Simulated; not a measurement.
# The substitutional impurity Si_N in AlN (P6_3mc) at charge 0, part 2 of 2

Aim: the structure, spin and electronic states of Si_N in AlN (P6_3mc) with charge 0. The model is a cell of 72 host atoms with 1 N taken out and 1 Si put in.

Plane-wave PAW DFT, r2SCAN; relaxation and single points of a defect supercell.

So far: The starting structure; Relaxing the atoms, r2SCAN.

## (2) Relaxing the atoms, r2SCAN (continued)

Level of this step: plane-wave PAW DFT, r2SCAN; relaxation of all atoms of a defect supercell; PAW set soft_1.

The steps of the relaxation:

| step | energy less that of the first step (eV) | largest force component (eV/Å) |
| --- | --- | --- |
| 1 | 0.0000 | 13.7331 |
| 2 | -5.8530 | 3.9142 |
| 3 | -7.7401 | 0.3090 |
| 4 | -7.5571 | 1.1841 |
| 5 | -7.8657 | 0.2206 |
| 6 | -7.8826 | 0.2054 |
| 7 | -7.8973 | 0.1688 |
| 8 | -7.9106 | 0.2849 |
| 9 | -7.8915 | 0.5138 |
| 10 | -7.9274 | 0.0208 |
| 11 | -7.9276 | 0.0172 |

Relaxation steps 4, 9 were tried and not accepted.

The atoms that moved most (Å, from the sites as typed, ahead of the random displacement):

```csv
atom,dx,dy,dz,length
Al33,0.038,-0.022,-0.468,0.470
Al34,-0.218,0.126,0.189,0.314
Al26,-0.061,-0.262,0.135,0.301
Al58,0.196,0.183,0.134,0.300
N28,0.005,-0.089,-0.151,0.176
N60,0.079,0.039,-0.151,0.175
N40,-0.056,0.032,0.133,0.147
N32,-0.003,-0.069,0.104,0.125
```

The largest force component ends at 0.0172 eV/Å, within the tolerance of 0.02 eV/Å. The energy fell by 7.93 eV, counted from the randomly displaced start.

Neighbours of Si35 at the end:

```
atom  distance (Å)
Al58         2.218
Al26         2.218
Al33         2.245
Al34         2.248
 N36         3.088
 N27         3.120
 N59         3.121
Al37         3.130
 N28         3.139
 N60         3.139
 N11         3.159
 N43         3.160
```

## (3) Single point on the relaxed structure

Defect states can disperse in a cell of this size, so the energy is taken again at a 2×2×2 shifted mesh, on the relaxed structure. This run also reports how far each state near the gap is spread, and the spin density at the nuclei.

The sampling is now a 2×2×2 shifted mesh.

q0_M1.point/input.yaml reads:

```yaml
crystal:
  checkpoint: "../q0_M1.relax.run"
  host: checkpoint
basis:
  ecutwfc: 500
  xc_grid: 2
hamiltonian:
  xc: r2scan
  pseudopotentials: { kind: paw, paw: { folder: soft_1 } }
kpoints:
  mp_grid: { grid: [2, 2, 2], shift: [0.5, 0.5, 0.5] }
magnetization:
  spin_polarized: true
  initial_magnetization: 1
  spin_locking: { lock_magnetization: hard }
scf:
  occupations: { method: fermi_dirac, width: 0.01 }
  max_iter: 60
output:
  forces: true
  eigenvalues: true
  charged_corrections:
    epsilon: [4.49, 4.49, 4.72]
    static_epsilon: [8.15, 8.15, 9.65]
    defect_position: [0.555556, 0.444444, 0.440398]
  eigenstates: { localisation: true }
  populations: true
  efg: {}
checkpoint:
  read: "../q0_M1.relax.run"
  write: "../q0_M1.point.run"
  compress: false
  write_wavefunctions: false
  write_every: 100000
```

Command:

```sh
$ dft run input.yaml --threads 4 --pin off --max-ram 7536MiB --backend cpu --events-out ev --progress --plain --runs-dir out
```

Numbers of over 12 decimals in the logs are rounded to 6 here.

The log of the run:

```text
[...]
crystal.checkpoint: the structure is that of <dir>, a `relax` run, at its step 11: its result, under r2scan at a charge of 0 e; 72 atoms read, 0 with a starting moment; crystal.structure_sha256 for this input is
[...]
Crystal: 72 atoms, lattice volume = 748.907 Å³
Basis set: ecut = 500 eV, 18913 PW (Γ), exchange–correlation on 144×144×150 points (8 copies of the dense FFT grid, shifted against one another)
Bands: 216, of which v1, the nominal top of the filled ones, is band 144 counted from 1 (143 counted from 0)
Symmetry: 1 space group operations
[...]
k-points: 4 of 8 (time reversal used)
[...]
Stability of the state it starts from, as read at its close in the collinear treatment: not read, because the mixer in use, unlike msr1, does not test its closes by its own steps (another_mixer); its run was given moments
Starting moments: Σ|m| = 1 μB on 72 of 72 sites; this step starts from the density that it was given
[...]
SCF iter   9: F=-33670.207151 eV  HF=-33670.207151 eV  |F-HF|=2.82e-9  |Δ(HF+E_count)|=   9.95e-9  Δρ=7.95e-7 (↑7.95e-7 ↓7.53e-7)  dr2=1.71e-8  dr2_τ=8.74e-11  dr2_m=2.54e-10  M=1.000 μB ∫|m|=1.204 μB  ethr=2.36e-11  ⟨swp⟩=3.0  Hψ=3776  notcnv=0
SCF 1 converged in 9 iterations: F = -33670.207151 eV  dr2 = 1.71e-8
[...]
this state was not tested for a lower state beside it, because the mixer in use, unlike msr1, does not test its closes by its own steps (another_mixer; see scf.mixing.algorithm and scf.lower_state_search)
SCF converged after 9 iterations
Magnetization: 1.0000 μB (144.0000 up, 143.0000 down)
Absolute magnetization: 1.2107 μB (∫|ρ↑−ρ↓|, with the PAW one-centre terms)
[...]
Per-site moments (μB) at R_I (Å): [(5.663388709179106e-5, 0.778645), (-0.000118004, 0.775910), (-0.00343993, 0.755819), [... 69 left out ...]
Free energy (F): -33670.207151 eV
[...]
Internal energy: -33670.207151 eV  (E = F + TS)
E sigma→0 (E₀):  -33670.207151 eV
Fermi energy:    9.315436 (↑ 10.665089, ↓ 9.315436) eV
[...]
--- Forces (eV/Å), atoms counted from 1 ---
  atom   1  Al     0.01876249    -0.03273762    -0.02098840
  atom   2  Al    -0.03891177     0.00840686    -0.02053174
  [... 8 atoms left out ...]
  atom  11  N      0.04501750    -0.00965666     0.02651533
  [... 14 atoms left out ...]
  atom  26  Al    -0.05732537     0.02836939    -0.03035703
  atom  27  N      0.04485717    -0.02942480     0.01600315
  [... 5 atoms left out ...]
  atom  33  Al     0.03523105    -0.01762839    -0.02710490
  atom  34  Al    -0.02826820     0.00905351    -0.02476534
  atom  35  Si     0.04298599    -0.03022478     0.04023577
  [... 1 atom left out ...]
  atom  37  Al     0.03456151    -0.02263433    -0.00915606
  [... 5 atoms left out ...]
  atom  43  N      0.02917964    -0.02848660     0.02896577
  [... 14 atoms left out ...]
  atom  58  Al    -0.04417895     0.03037705    -0.02887129
  atom  59  N      0.03901492    -0.02402678     0.02743711
  [... 13 atoms left out ...]
  max |Σ_I F_I| component: 1.83e-2 eV/Å
--- PAW observables at the nuclei: V_zz in 10²¹ V/m², potentials from the cell's mean, atoms counted from 1 ---
  [... 20 lines on atoms farther from the defect left out ...]
  atom  11  N  V_zz =    -0.863716   η = 0.9568   by run symmetry: allowed
            electrostatic potential = -516.718226 V   contact ρ = 1411.198538 e/Å³   contact ρ_s (e/Å³): all electrons +0.231053, valence +0.282421
  [... 28 lines on atoms farther from the defect left out ...]
  atom  26  Al V_zz =    -0.777715   η = 0.5356   by run symmetry: allowed
[...]
atom  27  N  V_zz =    -0.833748   η = 0.9212   by run symmetry: allowed
[...]
atom  33  Al V_zz =    +1.276995   η = 0.4401   by run symmetry: allowed
[...]
atom  34  Al V_zz =    +2.084857   η = 0.2574   by run symmetry: allowed
[...]
atom  35  Si V_zz =   +11.678818   η = 0.1519   by run symmetry: allowed
[...]
atom  37  Al V_zz =    +1.800080   η = 0.0150   by run symmetry: allowed
[...]
atom  43  N  V_zz =    -0.865378   η = 0.9576   by run symmetry: allowed
[...]
atom  58  Al V_zz =    -0.783030   η = 0.5403   by run symmetry: allowed
[...]
atom  59  N  V_zz =    -0.831519   η = 0.9294   by run symmetry: allowed
[...]
--- Band table (eV; the first three rows and the last of 8) ---
[...]
[... further k-points left out ...]
--- Löwdin populations: 72 sites ---
  site symbol       q [e]    m [muB]
     0     Al      1.8455     0.0003
     1     Al      1.8437    -0.0012
  [... 8 atoms left out ...]
    10      N      6.0563     0.0491
  [... 14 atoms left out ...]
    25     Al      2.0365     0.0296
    26      N      6.0518     0.0527
  [... 5 atoms left out ...]
    32     Al      2.0260    -0.0079
    33     Al      2.0036     0.0979
    34     Si      4.5622     0.5619
  [... 1 atom left out ...]
    36     Al      1.8521    -0.0050
  [... 5 atoms left out ...]
    42      N      6.0564     0.0490
  [... 14 atoms left out ...]
    57     Al      2.0365     0.0298
    58      N      6.0518     0.0528
  [... 13 atoms left out ...]
  spilling = 0.008555 (of n_electrons = 287.000000)
```

Wall time 3.3 min (4 threads of Arm Neoverse V1, shared host); peak memory 4.5 GiB; 13 min of CPU time.

Under r2SCAN at a 2×2×2 shifted mesh the largest force component on this structure is 0.10 eV/Å.

From eigenstates.tsv, first k-point; energies on the run's zero. The participation number counts the atoms that a state is spread over, of 72; bands count from 0.

```csv
spin,band,energy (eV),occupation,participation,largest share on,share
down,137,6.561,1.00,33.9,N39,0.09
down,138,6.574,1.00,36.9,N44,0.06
down,139,6.624,1.00,37.9,N12,0.05
down,140,6.717,1.00,40.9,N51,0.05
down,141,8.641,1.00,5.7,Si35,0.38
down,142,8.685,1.00,6.3,Si35,0.36
down,143,9.631,0.00,5.3,Si35,0.39
down,144,12.691,0.00,42.7,Al58,0.05
down,145,12.832,0.00,54.9,Si35,0.05
down,146,13.041,0.00,52.0,Al58,0.06
down,147,13.095,0.00,62.6,Al34,0.04
up,138,6.561,1.00,36.3,N20,0.05
up,139,6.612,1.00,38.5,N12,0.05
up,140,6.711,1.00,40.4,N51,0.05
up,141,8.252,1.00,5.9,Si35,0.37
up,142,8.494,1.00,5.6,Si35,0.38
up,143,8.551,1.00,6.3,Si35,0.36
up,144,12.676,0.00,42.8,Al26,0.05
up,145,12.817,0.00,53.0,Si35,0.05
up,146,12.995,0.00,50.1,Al58,0.06
up,147,13.079,0.00,62.4,Al34,0.04
up,148,13.136,0.00,58.8,Al26,0.05
```

Under r2SCAN at the first k-point of a 2×2×2 shifted mesh, the highest filled state is spin down, spread over 6 of 72 atoms, and the lowest empty one, 0.95 eV above it, is spin down, spread over 5 of 72 atoms.

Löwdin populations of the atoms near the centre, and their excess over far atoms of the same element, which can also hold differences between inequivalent host sites (the log counts sites from 0):

```
atom  distance from the centre (Å)  electrons  excess
Si35                          0.12      4.562       -
Al58                          2.18      2.037   0.173
Al26                          2.18      2.037   0.173
Al34                          2.19      2.004   0.140
Al33                          2.37      2.026   0.162
Al37                          3.01      1.852  -0.011
 N59                          3.13      6.052  -0.020
 N27                          3.13      6.052  -0.019
```

The largest moments in the atoms' spheres: Si35 0.20, N59 0.04, N27 0.04, N11 0.04, N43 0.04, N36 0.03 μB.

Isotropic hyperfine couplings from the contact spin densities (Fermi contact term with core polarisation, no dipolar part), the largest:

```csv
atom,isotope,distance from the centre (Å),contact spin density (e/Å³),A (MHz)
Al34,27Al,2.19,0.838,144.8
Si35,29Si,0.12,0.312,-41.1
Al58,27Al,2.18,0.227,39.2
Al26,27Al,2.18,0.225,38.9
Al10,27Al,4.78,0.142,24.5
Al42,27Al,4.78,0.141,24.4
N59,14N,3.13,0.255,12.2
N27,14N,3.13,0.255,12.2
Al33,27Al,2.37,-0.0667,-11.5
N11,14N,3.15,0.231,11.1
```

From the caveats of place-levels on the r2SCAN run of this state at a 2×2×2 shifted mesh, each cut to its opening words:

- charge 0 (1 μB): its displacements don't fall off away from the defect: farther atoms stand 0.033 Å off the host's places
- charge 0 (1 μB): flagged: stability check not made

## (4) What came out

```
charge                                                                 : 0
total moment                                                           : 1.00 μB, locked in the input
energy gained in the first finished relaxation of this state as set up : 7.93 eV, from the randomly displaced start
largest displacement from the ideal sites                              : 0.47 Å
neighbours of Si35                                                     : Al 2.22, Al 2.22, Al 2.24, Al 2.25, N 3.09, N 3.12, N 3.12, Al 3.13, N 3.14, N 3.14, N 3.16, N 3.16 Å
move of Si35 off its site                                              : 0.12 Å
highest filled state at the first k-point                              : spin down, spread over 6 of 72 atoms
lowest empty state at the first k-point                                : 0.95 eV above it, spin down, spread over 5 of 72 atoms
largest contact hyperfine coupling                                     : 145 MHz (27Al, Al34)
```

What this shows: At charge 0 the cell relaxes by 7.93 eV from its start (a figure that depends in part on that start) in its first finished relaxation; after the last one (r2SCAN) atoms stand up to 0.47 Å from the ideal sites; at the first k-point the highest filled state is spread over 6 of 72 atoms and the lowest empty one lies 0.95 eV above it. place-levels (r2SCAN) holds charge 0 at 1 μB, and puts (+1/0) at 1.70 eV and (0/−1) at 2.49 eV above the valence top, with a gap of 4.88 eV. The energy fell by 7.928 eV from the randomly displaced start; against the sites as typed, Al33 ends farthest off, by 0.47 Å. What this leaves open: r2SCAN makes the gap too small and tends to spread out bound carriers.

[Logs are printed without paths, hosts, clocks, repeated set-up lines and the standing remarks that a program may print on its own settings, such as how far it seeks lower states.]

[Hosts, paths, dates, database ids (printed as entryN), source tags and the programs' standing remarks are cut or masked in the printed files.]

[A defect's name tells the site on which it was built; relaxed atoms can leave that site.]

[For some hosts the program warned that the k-mesh of the response run may be too coarse for force constants and the static dielectric constant; such warnings are not shown here.]
